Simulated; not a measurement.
**V_Al-V_N in AlN (F-43m), charge +1**

One charge state (+1) of a complex in AlN (F-43m), run in a cell of 54 host atoms with 1 Al and 1 N taken out.

Calculated with an electronic-structure code; plane-wave PAW DFT, r2SCAN; relaxation and single points of a defect supercell at fixed charge in a uniform background.

## (1) The structure

The cell holds 52 atoms: 26 Al and 26 N. Its edges and angles: a = 9.269 Å, b = 9.269 Å, c = 9.269 Å, α = 60.0°, β = 60.0°, γ = 60.0°. It derives from AlN (space group F-43m). Nearest the centre at fractional (0.375, 0.542, 0.708): Al29 at 2.38 Å, N33 at 2.38 Å, Al45 at 2.38 Å, N18 at 2.38 Å, Al25 at 2.38 Å, N34 at 2.38 Å, N28 at 3.23 Å, Al32 at 3.23 Å. The cell carries charge +1.

As a file:

```xyz
52
Lattice="0.0000 6.5542 6.5542 6.5542 0.0000 6.5542 6.5542 6.5542 0.0000" Properties=species:S:1:pos:R:3 pbc="T T T"
Al    0.0000    0.0000    0.0000
N     1.0924    1.0924    1.0924
Al    2.1847    2.1847    0.0000
N     3.2771    3.2771    1.0924
Al    4.3695    4.3695    0.0000
N     5.4618    5.4618    1.0924
Al    2.1847    0.0000    2.1847
N     3.2771    1.0924    3.2771
Al    4.3695    2.1847    2.1847
N     5.4618    3.2771    3.2771
Al    6.5542    4.3695    2.1847
N     7.6466    5.4618    3.2771
Al    4.3695    0.0000    4.3695
N     5.4618    1.0924    5.4618
Al    6.5542    2.1847    4.3695
N     7.6466    3.2771    5.4618
Al    8.7389    4.3695    4.3695
N     9.8313    5.4618    5.4618
Al    0.0000    2.1847    2.1847
N     1.0924    3.2771    3.2771
Al    2.1847    4.3695    2.1847
N     3.2771    5.4618    3.2771
Al    4.3695    6.5542    2.1847
N     5.4618    7.6466    3.2771
Al    2.1847    2.1847    4.3695
N     3.2771    3.2771    5.4618
Al    4.3695    4.3695    4.3695
N     5.4618    5.4618    5.4618
Al    6.5542    6.5542    4.3695
Al    4.3695    2.1847    6.5542
N     5.4618    3.2771    7.6466
Al    6.5542    4.3695    6.5542
N     7.6466    5.4618    7.6466
N     9.8313    7.6466    7.6466
Al    0.0000    4.3695    4.3695
N     1.0924    5.4618    5.4618
Al    2.1847    6.5542    4.3695
N     3.2771    7.6466    5.4618
Al    4.3695    8.7389    4.3695
N     5.4618    9.8313    5.4618
Al    2.1847    4.3695    6.5542
N     3.2771    5.4618    7.6466
Al    4.3695    6.5542    6.5542
N     5.4618    7.6466    7.6466
Al    6.5542    8.7389    6.5542
N     7.6466    9.8313    7.6466
Al    4.3695    4.3695    8.7389
N     5.4618    5.4618    9.8313
Al    6.5542    6.5542    8.7389
N     7.6466    7.6466    9.8313
Al    8.7389    8.7389    8.7389
N     9.8313    9.8313    9.8313
```

The host's dielectric constants go in as inputs: 4.64 for the electrons alone, 8.51 with the ions, computed on the host (DFPT, PBEsol, on the r2SCAN cell), and a cell off the functional's own equilibrium shifts the ionic part.

The cell's shortest repeat is 9.3 Å.

Spin is on, and the cell's moment is fixed at 1 μB.

## (2) Relaxation, r2SCAN

Random displacements of about 0.05 Å break the site symmetry at the start, so that the relaxation can reach a distorted minimum if there is one. Forces are taken at one point at (¼, ¼, ¼). The cell holds 1 electron fewer than the neutral one, with a uniform background that keeps it neutral on the whole. The electron count is odd, so at least one spin is unpaired; this run locks the moment at 1 μB.

The input, qp1_M1.relax/input.yaml:

```yaml
crystal:
  lattice:
    - [0.0, 2.18472995, 2.18472995]
    - [2.18472995, 0.0, 2.18472995]
    - [2.18472995, 2.18472995, 0.0]
  atoms:
    - { symbol: Al, position: [0.0, 0.0, 0.0] }
    - { symbol: "N", position: [0.25, 0.25, 0.25] }
  supercell: [3, 3, 3]
  defects: [{ vacancy: 34 }, { vacancy: 29 }]
total_charge: 1
basis:
  ecutwfc: 500
  xc_grid: 2
hamiltonian:
  xc: r2scan
  pseudopotentials: { kind: paw, paw: { folder: soft_1 } }
kpoints:
  mp_grid: { grid: [1, 1, 1], shift: [0.25, 0.25, 0.25] }
magnetization:
  spin_polarized: true
  initial_magnetization: 1
  spin_locking: { lock_magnetization: hard }
scf:
  occupations: { method: fixed }
  max_iter: 80
output:
  forces: true
  charged_corrections:
    epsilon: 4.64
    static_epsilon: 8.51
    defect_position: [0.375, 0.541667, 0.708333]
relax:
  f_tol: 0.02
  max_steps: 80
  random_displacement: { amplitude: 0.05, seed: 6718 }
checkpoint:
  write: "../qp1_M1.relax.run"
  compress: false
  write_wavefunctions: true
  write_every: 100000
```

The run is started by

```bash
$ dft run input.yaml --threads 4 --pin off --max-ram 7536MiB --backend cpu --events-out ev --progress --plain --runs-dir out
```

Numbers of over 12 decimals in the logs are rounded to 6 here.

The program printed:

```text
[... repeated set-up lines and file paths are left out, and long positions are rounded to six places ...]
Warning: This run holds its total moment fixed (magnetization.spin_locking.lock_magnetization: hard) and mixes its density by anderson or broyden (scf.mixing.algorithm, typed or taken by auto). [...]
Engine: dft, aarch64-unknown-linux-gnu
Pseudopotentials: kind: paw
Pseudopotential: Al, paw, valence charge 3, recommended cutoff 500 eV (meta_gga), soft_1/Al.paw
Pseudopotential: N, paw, valence charge 5, recommended cutoff 500 eV (meta_gga), soft_1/N.paw
Functional definition: r2SCAN
  parameter k0 = 0.174
  parameter k1 = 0.065
  parameter a1 = 4.9479
  exchange = r2scan_x(k0 = k0, k1 = k1, a1 = a1)
  correlation = r2scan_c
Crystal: 52 atoms, lattice volume = 563.102 Å³
Basis set: ecut = 500 eV, 14331 PW (Γ), exchange–correlation on 144×144×144 points (8 copies of the dense FFT grid, shifted against one another)
Bands: 156, of which v1, the nominal top of the filled ones, is band 104 counted from 1 (103 counted from 0)
Symmetry: 1 space group operations
k-points: 1
Non-local potential: Al, projectors of the file, l = 0: 2, l = 1: 2, l = 2: 1
Non-local potential: N, projectors of the file, l = 0: 2, l = 1: 2, l = 2: 1
PAW form: soft (Blöchl's): semilocal exchange-correlation on the pseudo side does not see the compensation charge
PAW frozen core: Al, regenerated for the run's functional (the file was generated under x = pbe(κ = 0.804, μ = 0.219515), c = pbe(β = 0.066725))
PAW frozen core: N, regenerated for the run's functional (the file was generated under x = pbe(κ = 0.804, μ = 0.219515), c = pbe(β = 0.066725))
PAW one-centre angular grid: Al, 302 points (default); XC on 160 Gauss nodes
PAW one-centre angular grid: N, 302 points (default); XC on 160 Gauss nodes
Initial density: superposition of atomic densities (chi_scale 0.1, normalization cell, long waves kept (reshape's long-wave potential 0.15 eV rms))
Starting moments: Σ|m| = 1 μB on 52 of 52 sites
Initial wavefunctions: pseudopotential atomic-orbital guess
Functional: x = r2scan, c = r2scan; τ floored in thin density (d = 2e-4 eV/Å³)
SCF iter   1: F=—  HF=-24165.571117 eV  |F-HF|=—  |Δ(HF+E_count)|=         —  Δρ=7.00e-2 (↑6.99e-2 ↓7.00e-2)  dr2=1.45e2  dr2_τ=3.69e0  dr2_m=3.29e-1  M=1.000 μB ∫|m|=1.015 μB  β_m=1.20  ethr=3.10e-3  ⟨swp⟩=5.0  Hψ=1028  notcnv=0  defer=100
preconditioner: auto → Resta (q_TF=auto, 2.309 Å⁻¹)  ε∞=3.3  [insulator: Δε(μ)=0.110 eV  Ē_g=14.918 eV  n_scr=112 (ndim 8)  ℏωp=22.5 eV  f_vac=0.000  ε∞_Penn≈3.3]
spin=Collinear: Resta preconditioning applied to the charge; magnetization (m = ρ↑ − ρ↓) channel mixes plain (no charge-response kernel on spin).
SCF iter   2: F=—  HF=-24137.642363 eV  |F-HF|=—  |Δ(HF+E_count)|=    2.79e1  Δρ=3.72e-2 (↑3.72e-2 ↓3.63e-2)  dr2=3.81e1  dr2_τ=4.14e-1  dr2_m=5.48e-2  M=1.000 μB ∫|m|=1.496 μB  β_m=1.20  ethr=3.10e-3  ⟨swp⟩=3.0  Hψ=547  notcnv=0  defer=101  κ⁻¹=1.0e0(r=1)
SCF iter   3: F=—  HF=-24133.989186 eV  |F-HF|=—  |Δ(HF+E_count)|=    3.65e0  Δρ=2.39e-2 (↑2.39e-2 ↓2.11e-2)  dr2=1.22e1  dr2_τ=2.53e-1  dr2_m=1.25e-1  M=1.000 μB ∫|m|=2.372 μB  β_m=1.20  ethr=3.10e-3  ⟨swp⟩=2.0  Hψ=535  notcnv=0  defer=100  κ⁻¹=4.1e-1(r=2)
SCF iter   4: F=—  HF=-24133.997359 eV  |F-HF|=—  |Δ(HF+E_count)|=   8.17e-3  Δρ=1.59e-2 (↑1.59e-2 ↓1.47e-2)  dr2=3.44e0  dr2_τ=3.99e-2  dr2_m=5.57e-2  M=1.000 μB ∫|m|=2.997 μB  β_m=1.20  ethr=3.10e-3  ⟨swp⟩=2.5  Hψ=448  notcnv=0  defer=101  κ⁻¹=1.6e-2(r=3)
SCF iter   5: F=—  HF=-24134.342897 eV  |F-HF|=—  |Δ(HF+E_count)|=   3.46e-1  Δρ=9.74e-3 (↑7.72e-3 ↓9.74e-3)  dr2=1.17e0  dr2_τ=1.50e-2  dr2_m=4.15e-2  M=1.000 μB ∫|m|=3.276 μB  β_m=1.20  ethr=1.66e-3  ⟨swp⟩=3.0  Hψ=437  notcnv=0  defer=101  κ⁻¹=4.4e-3(r=4)
SCF iter   6: F=—  HF=-24134.406120 eV  |F-HF|=—  |Δ(HF+E_count)|=   6.32e-2  Δρ=6.33e-3 (↑5.57e-3 ↓6.33e-3)  dr2=6.42e-1  dr2_τ=5.99e-3  dr2_m=5.28e-3  M=1.000 μB ∫|m|=3.243 μB  β_m=1.20  ethr=5.66e-4  ⟨swp⟩=2.0  Hψ=342  notcnv=0  defer=101  κ⁻¹=1.8e-3(r=5)
SCF iter   7: F=—  HF=-24134.418650 eV  |F-HF|=—  |Δ(HF+E_count)|=   1.25e-2  Δρ=2.53e-3 (↑2.39e-3 ↓2.53e-3)  dr2=7.22e-2  dr2_τ=1.92e-3  dr2_m=6.68e-3  M=1.000 μB ∫|m|=3.225 μB  β_m=1.20  ethr=3.10e-4  ⟨swp⟩=2.5  Hψ=445  notcnv=0  defer=101  κ⁻¹=3.1e-4(r=6)
SCF iter   8: F=—  HF=-24134.449032 eV  |F-HF|=—  |Δ(HF+E_count)|=   3.04e-2  Δρ=1.11e-3 (↑9.64e-4 ↓1.11e-3)  dr2=1.28e-2  dr2_τ=2.82e-4  dr2_m=1.57e-3  M=1.000 μB ∫|m|=3.228 μB  β_m=1.20  ethr=3.49e-5  ⟨swp⟩=2.5  Hψ=405  notcnv=0  defer=101  κ⁻¹=1.7e-4(r=7)
SCF iter   9: F=—  HF=-24134.458553 eV  |F-HF|=—  |Δ(HF+E_count)|=   9.52e-3  Δρ=4.43e-4 (↑4.43e-4 ↓4.32e-4)  dr2=2.51e-3  dr2_τ=3.61e-5  dr2_m=3.07e-5  M=1.000 μB ∫|m|=3.215 μB  β_m=1.20  ethr=6.20e-6  ⟨swp⟩=3.0  Hψ=424  notcnv=0  defer=101  κ⁻¹=1.6e-5(r=8)
SCF iter  10: F=—  HF=-24134.458969 eV  |F-HF|=—  |Δ(HF+E_count)|=   4.16e-4  Δρ=2.53e-4 (↑2.50e-4 ↓2.53e-4)  dr2=8.24e-4  dr2_τ=1.05e-5  dr2_m=7.51e-6  M=1.000 μB ∫|m|=3.211 μB  β_m=1.20  ethr=1.21e-6  ⟨swp⟩=2.0  Hψ=474  notcnv=0  defer=101  κ⁻¹=1.2e-5(r=8)
SCF iter  11: F=—  HF=-24134.459285 eV  |F-HF|=—  |Δ(HF+E_count)|=   3.16e-4  Δρ=7.39e-5 (↑7.39e-5 ↓7.31e-5)  dr2=9.77e-5  dr2_τ=1.06e-6  dr2_m=2.18e-6  M=1.000 μB ∫|m|=3.210 μB  β_m=1.20  ethr=3.98e-7  ⟨swp⟩=2.0  Hψ=390  notcnv=0  defer=101  κ⁻¹=6.8e-6(r=8)
SCF iter  12: F=—  HF=-24134.459325 eV  |F-HF|=—  |Δ(HF+E_count)|=   4.06e-5  Δρ=3.92e-5 (↑3.58e-5 ↓3.92e-5)  dr2=2.90e-5  dr2_τ=2.62e-7  dr2_m=5.00e-7  M=1.000 μB ∫|m|=3.210 μB  β_m=1.20  ethr=4.72e-8  ⟨swp⟩=2.0  Hψ=374  notcnv=0  defer=101  κ⁻¹=4.5e-6(r=8)
SCF iter  13: F=-24134.459332 eV  HF=-24134.459333 eV  |F-HF|=8.31e-7  |Δ(HF+E_count)|=   8.07e-6  Δρ=2.02e-5 (↑1.70e-5 ↓2.02e-5)  dr2=6.16e-6  dr2_τ=7.24e-8  dr2_m=1.95e-7  M=1.000 μB ∫|m|=3.210 μB  ethr=4.83e-9  ⟨swp⟩=4.0  Hψ=810  notcnv=0
SCF 1 converged in 13 iterations: F = -24134.459332 eV  dr2 = 6.16e-6
  greatest PAW one-centre occupation: 0.819 electrons in one spin orbital (limit 2), on the N atom at site 32 (counted from 0), in its partial waves of l = 0
relax step   1: F+E_penalty+E_count = -24134.45933234 eV  Δ(F+E_penalty+E_count) = +0.000e0 eV  max|allowed force component| = 2.812e0 eV/Å  Δτ_max = 0.0000 Å  (13 SCF iters, dr2 threshold 1.00e-5 eV, accepted)
[... the SCF cycles and remarks between the steps are left out from here to the last step ...]
relax step   2: F+E_penalty+E_count = -24136.67266717 eV  Δ(F+E_penalty+E_count) = -2.213e0 eV  max|allowed force component| = 1.244e0 eV/Å  Δτ_max = 0.1908 Å  (9 SCF iters, dr2 threshold 1.00e-4 eV, accepted)
relax step   3: F+E_penalty+E_count = -24137.35715670 eV  Δ(F+E_penalty+E_count) = -6.845e-1 eV  max|allowed force component| = 1.390e-1 eV/Å  Δτ_max = 0.0872 Å  (8 SCF iters, dr2 threshold 9.67e-5 eV, accepted)
relax step   4: F+E_penalty+E_count = -24137.36094021 eV  Δ(F+E_penalty+E_count) = -3.784e-3 eV  max|allowed force component| = 9.656e-2 eV/Å  Δτ_max = 0.0173 Å  (9 SCF iters, dr2 threshold 1.21e-6 eV, accepted)
relax step   5: F+E_penalty+E_count = -24137.36356830 eV  Δ(F+E_penalty+E_count) = -2.628e-3 eV  max|allowed force component| = 4.999e-3 eV/Å  Δτ_max = 0.0067 Å  (9 SCF iters, dr2 threshold 5.83e-7 eV, accepted)
iter 1 solved again at ethr=5.81e-11 eV; its pass at ethr=3.10e-3 eV (dr2=1.20e-7 eV) is discarded
SCF iter   1: F=—  HF=-24137.363568 eV  |F-HF|=—  |Δ(HF+E_count)|=         —  Δρ=2.67e-6 (↑1.88e-6 ↓2.67e-6)  dr2=1.20e-7  dr2_τ=8.91e-10  dr2_m=3.31e-9  M=1.000 μB ∫|m|=3.148 μB  β_m=1.20  ethr=5.81e-11  ⟨swp⟩=1.0  Hψ=738  notcnv=0  defer=94
SCF iter   2: F=-24137.363568 eV  HF=-24137.363568 eV  |F-HF|=1.02e-8  |Δ(HF+E_count)|=   2.86e-9  Δρ=1.64e-6 (↑1.39e-6 ↓1.64e-6)  dr2=5.81e-8  dr2_τ=3.53e-10  dr2_m=3.85e-10  M=1.000 μB ∫|m|=3.148 μB  ethr=4.83e-11  ⟨swp⟩=2.0  Hψ=791  notcnv=0
SCF 6 converged in 2 iterations: F = -24137.363568 eV  dr2 = 5.81e-8
relax step   6: F+E_penalty+E_count = -24137.36356833 eV  Δ(F+E_penalty+E_count) = -2.722e-8 eV  max|allowed force component| = 4.997e-3 eV/Å  Δτ_max = 0.0000 Å  (2 SCF iters, accepted)
NSCF: frozen V_eff on 1 k-points
the band table was solved once a step of the walk had ended and its energy, with any forces and stress, was formed, with the checks that follow a solve (1905 applications of the Hamiltonian). They found nothing against the state; [...]
iter 1 solved again at ethr=2.80e-11 eV; its pass at ethr=3.10e-3 eV (dr2=5.81e-8 eV) is discarded
SCF iter   1: F=—  HF=-24137.363568 eV  |F-HF|=—  |Δ(HF+E_count)|=         —  Δρ=1.64e-6 (↑1.39e-6 ↓1.64e-6)  dr2=5.81e-8  dr2_τ=3.53e-10  dr2_m=3.86e-10  M=1.000 μB ∫|m|=3.148 μB  β_m=1.20  ethr=2.80e-11  ⟨swp⟩=1.0  Hψ=870  notcnv=0
SCF iter   2: F=-24137.363568 eV  HF=-24137.363568 eV  |F-HF|=2.06e-9  |Δ(HF+E_count)|=   2.24e-9  Δρ=1.05e-6 (↑1.05e-6 ↓1.01e-6)  dr2=2.60e-8  dr2_τ=1.99e-10  dr2_m=3.87e-11  M=1.000 μB ∫|m|=3.148 μB  ethr=2.80e-11  ⟨swp⟩=3.0  Hψ=533  notcnv=0
SCF 7 converged in 2 iterations: F = -24137.363568 eV  dr2 = 2.60e-8
NSCF: frozen V_eff on 1 k-points
the band table was solved once a step of the walk had ended and its energy, with any forces and stress, was formed, with the checks that follow a solve (1286 applications of the Hamiltonian). They found nothing against the state; [...]
SCF converged after 2 iterations
Stability not checked: this state was not tested for a lower state beside it, because the mixer in use, unlike msr1, does not test its closes by its own steps (another_mixer; see scf.mixing.algorithm and scf.lower_state_search)
Magnetization: 1.0000 μB (104.0000 up, 103.0000 down)
Absolute magnetization: 3.1553 μB (∫|ρ↑−ρ↓|, with the PAW one-centre terms)
Spin contamination: 0.9615 ħ² per cell (⟨S²⟩ above its minimum at these occupations)
Per-site moments (μB) at R_I (Å): [(5.693250825154794e-5, 0.779295), (-0.000123199, 0.776110), (3.4301991056990925e-5, 0.778857), [... 49 left out ...]
Free energy (F): -24137.363568 eV
Harris-Foulkes:  -24137.363568 eV  (|F-HF|=2.06e-9)
Internal energy: -24137.363568 eV  (E = F + TS)
E sigma→0 (E₀):  -24137.363568 eV
Fermi energy:    7.000854 (↑ 6.422470, ↓ 7.000854) eV
--- Per-component energies (eV) ---
  E_band       = 204.150908
  E_kinetic    = 4084.234131
  E_local      = -6030.598298  (includes V_loc(G=0)·N_el)
  E_nonlocal   = 1134.860757
  E_hartree    = 2267.660905
  E_xc         = -2488.145651
  E_vxc        = -3042.860403  (∫ρ·V_xc dr)
  E_paw        = -15729.265942  (= ΣΔE_a)
  E_vpaw       = -639.421010  (= ΣTr[D̂ρ^β])
  E_aug_tail   = -0.000197  (compensation charges beyond the density's cutoff)
  E_vtau       = 162.616018  (kinetic-family band-sum trace: ∫τ·v_τ [+ j·A + Jᵃ·Aᵃ] dr)
  E_ewald      = -7373.777778
  E_core_change = -2.331495  (= ΣΔE_core)
  E_smearing   = -0.000000  (= −TS)
  E_closure    = 0.000000  (closes the sum)
  E_deformation_potential = 16.560976  (in the stress; not in F)
  Σ components = -24137.363568   (vs F -24137.363568, Δ=0.00e0)
--- Forces (eV/Å), atoms counted from 1 ---
  atom   1  Al     0.00134451     0.00063767     0.00232533
  atom   2  N     -0.00013297    -0.00005088     0.00196060
  [... 10 atoms left out ...]
  atom  13  Al    -0.00183048    -0.00313026     0.00319122
  [... 4 atoms left out ...]
  atom  18  N     -0.00352612     0.00374756    -0.00088977
  [... 6 atoms left out ...]
  atom  25  Al     0.00240715     0.00168997    -0.00280323
  [... 3 atoms left out ...]
  atom  29  Al     0.00090241     0.00100154     0.00352837
  atom  30  Al    -0.00089959    -0.00309781    -0.00140046
  [... 2 atoms left out ...]
  atom  33  N      0.00309161     0.00193231    -0.00275739
  atom  34  N      0.00326640     0.00304373     0.00097015
  [... 10 atoms left out ...]
  atom  45  Al     0.00135751    -0.00148971    -0.00061730
  [... 3 atoms left out ...]
  atom  49  Al    -0.00067275    -0.00049761     0.00024336
  [... 1 atom left out ...]
  atom  51  Al    -0.00384654     0.00025727     0.00038965
  [... 1 atom left out ...]
  max |Σ_I F_I| component: 2.01e-2 eV/Å
--- Charged-cell corrections in eV (Makov–Payne, q = +1.000 e, ε = 8.510) ---
  F (periodic)     = -24137.363568  (uncorrected; the corrections below are reported, never added to it)
  E_corr1          = +0.295917  (monopole, q²α_M/2εL)
  F Makov-Payne    = -24137.067652  (F + E_corr1; no measured alignment; for a localised charge, not one spread in a band: unchecked)
  no potential alignment in this run, which stands beside a crystal: run the host's input off dft write-host-input, and read the two finished runs by dft place-levels (neither reads a slab, a wire or a sheet, whose cell leaves a vacuum)
--- Band table (eV) ---
  k-point 0 ↑: bands = ["-9.3863", "-8.6917", "-8.3586", "-8.2845", [... 148 left out ...] "17.5393", "17.5481", "17.5856", "17.9409"]
  k-point 0 ↓: bands = ["-9.3496", "-8.6576", "-8.3646", "-8.2550", [... 148 left out ...] "17.5638", "17.5967", "17.6390", "17.9774"]
--- Relaxed structure (6 steps of the walk, 6 accepted, 0 SCFs on fresh bases) ---
  F+E_penalty+E_count = -24137.36356833 eV   max|allowed force component| = 4.997e-3 eV/Å
  atoms:
    - { symbol: Al, position: [0.001214, -0.001621, -0.000208] }
    - { symbol: N, position: [0.084789, 0.082511, 0.082814] }
    [... 10 atoms left out ...]
    - { symbol: Al, position: [0.002679, 0.665914, 0.000379] }
    [... 4 atoms left out ...]
    - { symbol: N, position: [0.059207, 0.757504, 0.758502] }
    [... 6 atoms left out ...]
    - { symbol: Al, position: [0.328263, 0.325457, 0.018975] }
    [... 3 atoms left out ...]
    - { symbol: Al, position: [0.327793, 0.325881, 0.659237] }
    - { symbol: Al, position: [0.331669, 0.665813, 0.002369] }
    [... 2 atoms left out ...]
    - { symbol: N, position: [0.427049, 0.757441, 0.390697] }
    - { symbol: N, position: [0.428477, 0.759142, 0.759923] }
    [... 10 atoms left out ...]
    - { symbol: Al, position: [0.687670, 0.325462, 0.659640] }
    [... 3 atoms left out ...]
    - { symbol: Al, position: [0.668904, 0.665944, 0.334117] }
    [... 1 atom left out ...]
    - { symbol: Al, position: [0.670899, 0.665833, 0.663137] }
    [... 1 atom left out ...]
```

Elapsed: 1.9 min, on 4 threads of Arm Neoverse V1, shared host; peak memory 1.7 GiB.

Step by step:

```tsv
step	energy less that of the first step (eV)	largest force component (eV/Å)
1	0.0000	2.8117
2	-2.2133	1.2440
3	-2.8978	0.1390
4	-2.9016	0.0966
5	-2.9042	0.0050
6	-2.9042	0.0050
```

The atoms that moved most (Å, from the sites as typed, ahead of the random displacement, the mean shift of all atoms taken out):

```tsv
atom	dx	dy	dz	length
N34	0.133	0.137	0.133	0.233
N18	0.113	-0.108	-0.113	0.193
N33	-0.113	-0.108	0.113	0.193
Al29	-0.089	-0.091	-0.089	0.156
Al45	-0.089	0.086	0.082	0.149
Al25	0.081	0.085	-0.089	0.148
Al23	-0.005	-0.030	-0.005	0.031
Al30	0.018	-0.001	-0.021	0.028
```

The largest force component ends at 0.0050 eV/Å, within the tolerance of 0.02 eV/Å. The energy fell by 2.90 eV, counted from the randomly displaced start.

The atoms nearest to the centre after the run:

```tsv
atom	distance (Å)
Al25	2.519
Al29	2.527
Al45	2.531
N18	2.549
N33	2.561
N34	2.596
N12	3.218
N8	3.219
Al13	3.219
Al17	3.225
N26	3.225
N28	3.227
Al32	3.233
N46	3.234
N44	3.236
Al49	3.236
```

[end of part 1 of 2]

[Logs are printed without paths, hosts, clocks, repeated set-up lines and the standing remarks that a program may print on its own settings, such as how far it seeks lower states.]

[Hosts, paths, dates, database ids (printed as entryN), source tags and the programs' standing remarks are cut or masked in the printed files.]

[A defect's name tells the site on which it was built; relaxed atoms can leave that site.]

[For some hosts the program warned that the k-mesh of the response run may be too coarse for force constants and the static dielectric constant; such warnings are not shown here.]
